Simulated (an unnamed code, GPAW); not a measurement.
# Accuracy in the optics of Li3SCl (model structure), part 2 of 2

How far do the settings move the optical read-outs of Li3SCl (model structure)? The structure is a model built here, which may or may not match a known phase. It was built so: All Br replaced by Cl and O replaced by S in the Pm-3m structure of Li3BrO. The cell is first relaxed with the unnamed code.

GPAW 26.7.0; DFT, PBE, plane-wave PAW (GPAW data sets), scalar-relativistic, RPA, optical limit.

So far, electronic dielectric constant ε∞, mean over x, y and z (by symmetry where fewer were run): step 5 (dielectric function, RPA) 2.86.

## (8) Broadening, 0.5 eV

The broadening is typed; it stands in for lifetimes and for the finite mesh, and it sets peak heights.

Input file df.py:

```python
from gpaw.response.df import DielectricFunction

df = DielectricFunction('full.gpw', frequencies={'type': 'nonlinear', 'domega0': 0.03, 'omega2': 8},
                        ecut=30,
                        eta=0.5,
                        nbands=41,
                        txt='df.txt')
for direction in ['x']:
    df.get_dielectric_function(xc='RPA', direction=direction, filename=f'df_{direction}.csv')
```

Command:

```console
$ OMP_NUM_THREADS=1 python df.py
```

Hardware: 1 thread of Arm Neoverse V1, shared host.

This step gave:

| Quantity | Value |
| --- | --- |
| electronic dielectric constant ε∞, mean over x, y and z (by symmetry where fewer were run) | 2.856 |

The Im ε has structure finer than the step of the table below, so its rows give means over 0.5 eV, whole bins alone (the curve runs from 0 to 15.0 eV). Peaks (eV: height): base run 5.77: 3.55, 8.09: 3.35, 10.45: 2.07; broadening, 0.5 eV 5.71: 2.64, 8.09: 2.73.

The runs together. The Im ε by photon energy; means over each step:

```
photon energy (eV)  base run  broadening, 0.5 eV
               0.5   0.00738              0.0182
               1.0    0.0154              0.0380
               1.5    0.0249              0.0613
               2.0    0.0371              0.0910
               2.5    0.0545               0.133
               3.0    0.0825               0.198
               3.5     0.139               0.318
               4.0     0.335               0.574
               4.5     0.877                1.11
               5.0      2.40                1.97
               5.5      3.08                2.52
               6.0      2.92                2.49
               6.5      1.97                2.21
               7.0      2.56                2.39
               7.5      2.76                2.56
               8.0      3.13                2.70
               8.5      2.87                2.55
               9.0      2.18                2.13
               9.5      1.61                1.78
              10.0      1.75                1.75
              10.5      2.00                1.76
              11.0      1.62                1.57
              11.5      1.27                1.36
              12.0      1.25                1.28
              12.5      1.43                1.29
              13.0      1.17                1.17
              13.5      1.08                1.05
              14.0     0.955               0.933
              14.5     0.749               0.790
```

ε∞ stays at 2.86.

## (9) Tetrahedron sum

Another way to do the sum over the zone.

Edit df.py of step 8 so:

```diff
@@ -4,4 +4,5 @@
                         ecut=30,
-                        eta=0.5,
+                        eta=0.2,
                         nbands=41,
+                        integrationmode='tetrahedron integration',
                         txt='df.txt')
```

Command:

```console
$ OMP_NUM_THREADS=1 python df.py
```

Numbers from this step:

```
electronic dielectric constant ε∞, mean over x, y and z (by symmetry where fewer were run) : 2.844
```

The tetrahedron sum gives smoother curves; where it departs from the point sum, at least one of the two isn't converged on this mesh.

The Im ε has structure finer than the step of the table below, so its rows give means over 0.5 eV, whole bins alone (the curve runs from 0 to 15.0 eV). Peaks (eV: height): base run 5.77: 3.55, 8.09: 3.35, 10.45: 2.07; tetrahedron sum 5.66: 3.80, 8.03: 3.24.

The runs together. Im ε against photon energy; means over each step:

```
photon energy (eV)  base run  tetrahedron sum
               0.5   0.00738          0.00705
               1.0    0.0154           0.0147
               1.5    0.0249           0.0236
               2.0    0.0371           0.0349
               2.5    0.0545           0.0507
               3.0    0.0825           0.0749
               3.5     0.139            0.119
               4.0     0.335            0.225
               4.5     0.877            0.668
               5.0      2.40             2.03
               5.5      3.08             3.50
               6.0      2.92             2.96
               6.5      1.97             1.95
               7.0      2.56             2.50
               7.5      2.76             2.77
               8.0      3.13             3.16
               8.5      2.87             2.93
               9.0      2.18             2.28
               9.5      1.61             1.62
              10.0      1.75             1.75
              10.5      2.00             1.91
              11.0      1.62             1.63
              11.5      1.27             1.25
              12.0      1.25             1.21
              12.5      1.43             1.41
              13.0      1.17             1.26
              13.5      1.08             1.13
              14.0     0.955            0.981
              14.5     0.749            0.738
```

ε∞ goes from 2.86 to 2.84.

## (10) The ladder

Missteps, static runs and runs along another axis are left out of this table.

Results by setting:

```
no.                        run  electronic dielectric constant ε∞, mean over x, y and z (by symmetry where fewer were run)
  1   dielectric function, RPA                                                                                       2.864
  2  local-field cutoff, 20 eV                                                                                       2.867
  3         broadening, 0.5 eV                                                                                       2.856
  4            tetrahedron sum                                                                                       2.844
```

## (11) Summary of results

```yaml
electronic_dielectric_constant_eps_infinity_mean_over_x_y_and_z_by_symmetry_where_fewer_were_run_rpa: 2.86
```

ε∞ changes by under 1 % in “tetrahedron sum”, “broadening, 0.5 eV” and “local-field cutoff, 20 eV”. On the mesh the gap is 4.11 eV and the least direct gap 4.18 eV, so on this mesh the band edges lie at different points. Excitons and phonon-assisted transitions are missing; PBE gaps are as a rule too small, which pulls the onset down and ε∞ up. The cell grew by 32 % in the relaxation, which can come from the guessed start or, where layers or molecules are weakly bound, from the missing dispersion term; a larger cell lowers ε. In the base run the sum runs over mesh points 0.23 Å⁻¹ apart with no interpolation, so peaks are partly noise of the mesh and static values carry its error.

[Machine, clock and banner lines and Python warnings are left out of the logs.]

[Logs are printed without paths, hosts, clocks, repeated set-up lines and the standing remarks that a program may print on its own settings, such as how far it seeks lower states.]

[Hosts, paths, dates, database ids (printed as entryN), source tags and the programs' standing remarks are cut or masked in the printed files.]
